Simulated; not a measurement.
# What other settings do to the phonons of Be2C (Fm-3m), part 3 of 3

Wanted: the effect of changed and faulty phonon settings on Be2C (Fm-3m).

DFT LDA, scalar-relativistic, plane waves, PAW; PAW set soft_1.

So far, highest frequency on the path or at a solved wavevector (cm⁻¹): step 3 (the dispersion) 990; step 5 (phonons from finite displacements, supercell 2×2×2, method fd) 978; step 6 (q mesh 2×2×2, occupations Gaussian, smearing width 0.3 eV) 978.

The database entry behind the starting cell differs from later determinations by our own check (0.1 to 0.3 % short, probably kX units), so it need not match the best structure at ambient conditions.

**7. Test: response accuracy high**

The change under test: response accuracy high. The key sets when the response loops end. Against the base run the input also has a 2×2×2 q mesh and its own field response in place of the typed tensors.

input.yaml reads:

```yaml
crystal:
  lattice:
    - [0.0, 2.1338466419, 2.1338466419]
    - [2.1338466419, 0.0, 2.1338466419]
    - [2.1338466419, 2.1338466419, 0.0]
  atoms:
    - { symbol: Be, position: [0.25, 0.25, 0.25] }
    - { symbol: Be, position: [0.75, 0.75, 0.75] }
    - { symbol: C, position: [0.0, 0.0, 0.0] }
kpoints:
  mp_grid: { grid: [12, 12, 12] }
hamiltonian:
  xc: lda
  pseudopotentials: { kind: paw, paw: { folder: soft_1 }, xc_functional: pbe }
scf:
  occupations: { method: fixed }
output:
  eigenvalues: true
phonons:
  method: dfpt
  dielectric: true
  rigid_motions: translations
  qmesh: [2, 2, 2]
  temperatures: { t_max: 1000, t_step: 50 }
  qpath:
    path:
      - [[0.0, 0.0, 0.0], [0.5, 0.0, 0.5], [0.625, 0.25, 0.625]]
      - [[0.375, 0.375, 0.75], [0.0, 0.0, 0.0], [0.5, 0.5, 0.5], [0.5, 0.25, 0.75], [0.5, 0.0, 0.5]]
    npoints: 10
  response_accuracy: high
```

Command:

```sh
dft run input.yaml --threads 4 --pin off --max-ram 10240MiB --backend cpu --events-out ev --progress --plain --runs-dir out
```

Numbers of over 12 decimals in the logs are rounded to 6 here.

Log:

```text
[...]
Crystal: 3 atoms, lattice volume = 19.432 Å³
Basis set: ecut = 420 eV, 339 PW (Γ), exchange–correlation on 48×48×48 points (8 copies of the dense FFT grid, shifted against one another)
Bands: 8, of which v1, the nominal top of the filled ones, is band 4 counted from 1 (3 counted from 0)
Symmetry: 48 space group operations
k-points: 280 of 1728 (irreducible under 4 space group operations, time reversal used)
[...]
SCF iter   1: F=—  HF=-421.127061 eV  |F-HF|=—  |Δ(HF+E_count)|=         —  Δρ=9.77e-2  dr2=2.42e0  ethr=3.10e-3  ⟨swp⟩=4.8  Hψ=14975  notcnv=0  defer=180
[...]
SCF iter   8: F=-420.362094 eV  HF=-420.362094 eV  |F-HF|=1.71e-13  |Δ(HF+E_count)|=  9.32e-12  Δρ=6.78e-8  dr2=2.44e-13  ethr=1.00e-12  ⟨swp⟩=3.5  Hψ=8727  notcnv=0
SCF 1 converged in 8 iterations: F = -420.362094 eV  dr2 = 2.44e-13
[...]
Bands: 5, of which v1, the nominal top of the filled ones, is band 4 counted from 1 (3 counted from 0)
k-points: 182 of 1728 (irreducible under 12 space group operations)
[...]
Eigensolver: Dense (182 Hₖ)
SCF iter   1: F=—  HF=-420.363063 eV  |F-HF|=—  |Δ(HF+E_count)|=         —  Δρ=2.62e-4  dr2=1.77e-6  ethr=1.00e-1
[...]
SCF iter   4: F=-420.363065 eV  HF=-420.363065 eV  |F-HF|=1.59e-11  |Δ(HF+E_count)|=   1.78e-8  Δρ=1.69e-6  dr2=2.08e-10  ethr=1.26e-9
SCF 1 converged in 4 iterations: F = -420.363065 eV  dr2 = 2.08e-10
[...]
SCF converged after 8 iterations
Free energy (F): -420.362094 eV
[...]
Internal energy: -420.362094 eV  (E = F + TS)
E sigma→0 (E₀):  -420.362094 eV
Fermi energy:    9.864819 eV
[...]
--- Band table (eV; the first three rows and the last of 280) ---
[...]
ASR residual: 4.048e-5 → 0.000e0 eV/Å²; symmetrization residual: 1.563e-9 eV/Å²
  ASR residual per site (eV/Å²): 5.41e-7 5.41e-7 4.05e-5
  Γ frequencies (cm⁻¹): 0.00 0.00 0.00 674.95 674.95 674.95 722.30 722.30 722.30
  ε∞ (high-frequency dielectric tensor):
        6.837487     0.000000    -0.000000
        0.000000     6.837487    -0.000000
       -0.000000    -0.000000     6.837487
  ε⁰ (static dielectric tensor: ions relaxed, cell fixed):
       13.964397    -0.000000     0.000000
       -0.000000    13.964397    -0.000000
        0.000000    -0.000000    13.964397
  ε⁰ − ε∞ (ionic part):
        7.126910    -0.000000     0.000000
       -0.000000     7.126910    -0.000000
        0.000000    -0.000000     7.126910
[...]
Born effective charges Z* (e; rows j = field, columns β = displacement):
    site 0:
         1.51999    0.00000   -0.00000
         0.00000    1.51999   -0.00000
         0.00000    0.00000    1.51999
    site 1:
         1.51999    0.00000    0.00000
         0.00000    1.51999   -0.00000
        -0.00000   -0.00000    1.51999
    site 2:
        -3.03998   -0.00000    0.00000
        -0.00000   -3.03998    0.00000
        -0.00000    0.00000   -3.03998
  Z* charge neutrality: 5.827e-4 e pre-enforcement
[...]
optical modes at Γ without the LO–TO term, one row a degenerate level:
      ω (cm⁻¹)  modes    IR ((D/Å)²/amu)
        674.95      3            88.7401
        722.30      3             0.0000
  optical modes at Γ + LO–TO along q̂ = [1.0000, 0.0000, 0.0000]:
      ω (cm⁻¹)  modes    IR ((D/Å)²/amu)
        674.95      2            59.1601
        722.30      3             0.0000
        964.56      1            29.5800
  optical modes at Γ + LO–TO along q̂ = [0.0000, 1.0000, 0.0000]:
      ω (cm⁻¹)  modes    IR ((D/Å)²/amu)
        674.95      2            59.1601
        722.30      3             0.0000
        964.56      1            29.5800
  optical modes at Γ + LO–TO along q̂ = [0.0000, 0.0000, 1.0000]:
      ω (cm⁻¹)  modes    IR ((D/Å)²/amu)
        674.95      2            59.1601
        722.30      3             0.0000
        964.56      1            29.5800
--- Phonons (arbitrary-q DFPT): 3 irreducible q on the 2×2×2 mesh ---
[...]
interpolated dispersion: 63 rows × 9 modes
[...]
```

Run time: 14 s. Hardware: 4 threads of Intel Xeon Platinum 8488C (Sapphire Rapids), shared host; peak memory 0.69 GiB.

This step gave:

- sum-rule residual before enforcement: 4.05e-5 eV/Å²
- miss of the charge sum rule: 5.83e-4 e
- estimated error of the dielectric tensor: 0.01938
- estimated error of the Born charges: 0.01007 e
- highest frequency on the path or at a solved wavevector: 978.1 cm⁻¹
- mean high-frequency dielectric constant: 6.838
- top of the zone-centre spectrum with the field: 964.6 cm⁻¹

Frequencies (cm⁻¹) solved at each irreducible wavevector; negative means imaginary. Frequencies by wavevector, by row:

| q in reciprocal lattice units | star | mode 1 | mode 2 | mode 3 | mode 4 | mode 5 | mode 6 | mode 7 | mode 8 | mode 9 |
| --- | --- | --- | --- | --- | --- | --- | --- | --- | --- | --- |
| 0 0 0 | 1 | 0 | 0 | 0 | 675 | 675 | 675 | 722.3 | 722.3 | 722.3 |
| 0 0 -0.5 | 4 | 431.8 | 431.8 | 627.4 | 627.4 | 652.8 | 701.6 | 701.6 | 817.5 | 821.5 |
| 0 -0.5 -0.5 | 3 | 427.4 | 427.4 | 446.7 | 627.5 | 627.5 | 756.7 | 756.7 | 803.2 | 978.1 |

Without the LO-TO term. Patterns of degenerate modes are one choice out of their space. The modes at Γ (shares of kinetic energy by element, %):

| mode | frequency (cm⁻¹) | symmetry | Be % | C % |
| --- | --- | --- | --- | --- |
| 1 | 0.0 | acoustic | 60 | 40 |
| 2 | 0.0 | acoustic | 60 | 40 |
| 3 | 0.0 | acoustic | 60 | 40 |
| 4 | 675.0 | T1u | 40 | 60 |
| 5 | 675.0 | T1u | 40 | 60 |
| 6 | 675.0 | T1u | 40 | 60 |
| 7 | 722.3 | T2g | 100 | 0 |
| 8 | 722.3 | T2g | 100 | 0 |
| 9 | 722.3 | T2g | 100 | 0 |

With response accuracy high the modes at Γ move by less than 0.1 cm⁻¹.

**8. What came out**

```json
{
 "highest optical mode at the zone centre (no LO-TO term), base": "722 cm⁻¹",
 "lowest optical zone-centre mode, base": "675 cm⁻¹",
 "highest optical mode at the zone centre (no LO-TO term), a typed displacement of 0.08 Å": "722 cm⁻¹",
 "lowest optical zone-centre mode, a typed displacement of 0.08 Å": "676 cm⁻¹",
 "highest optical mode at the zone centre (no LO-TO term), Gaussian smearing 0.3 eV": "722 cm⁻¹",
 "lowest optical zone-centre mode, Gaussian smearing 0.3 eV": "675 cm⁻¹",
 "highest optical mode at the zone centre (no LO-TO term), response accuracy high": "722 cm⁻¹",
 "lowest optical zone-centre mode, response accuracy high": "675 cm⁻¹"
}
```

What this shows: Of the tests that ran, the largest move (187.5 cm⁻¹) comes with a smaller cell. With a smaller cell the modes at Γ move by up to 187.5 cm⁻¹, and the result is not to be trusted. With finite displacements and a typed displacement of 0.08 Å in place of linear response, the modes at Γ move by up to 0.6 cm⁻¹. The program judged the typed step too long and went on with 0.04 Å, as its log says. With Gaussian smearing 0.3 eV the modes at Γ move by less than 0.1 cm⁻¹. With response accuracy high the modes at Γ move by less than 0.1 cm⁻¹. The program warns that the interpolation holds no quadrupole term, so branches close to Γ can be off in this crystal. The PAW files were made for PBE and serve the other functionals too. These are harmonic frequencies at zero temperature: anharmonic shifts, linewidths and thermal expansion are left out.

[Logs are printed without paths, hosts, clocks, repeated set-up lines and the standing remarks that a program may print on its own settings, such as how far it seeks lower states.]

[Hosts, paths, dates, database ids (printed as entryN), source tags and the programs' standing remarks are cut or masked in the printed files.]
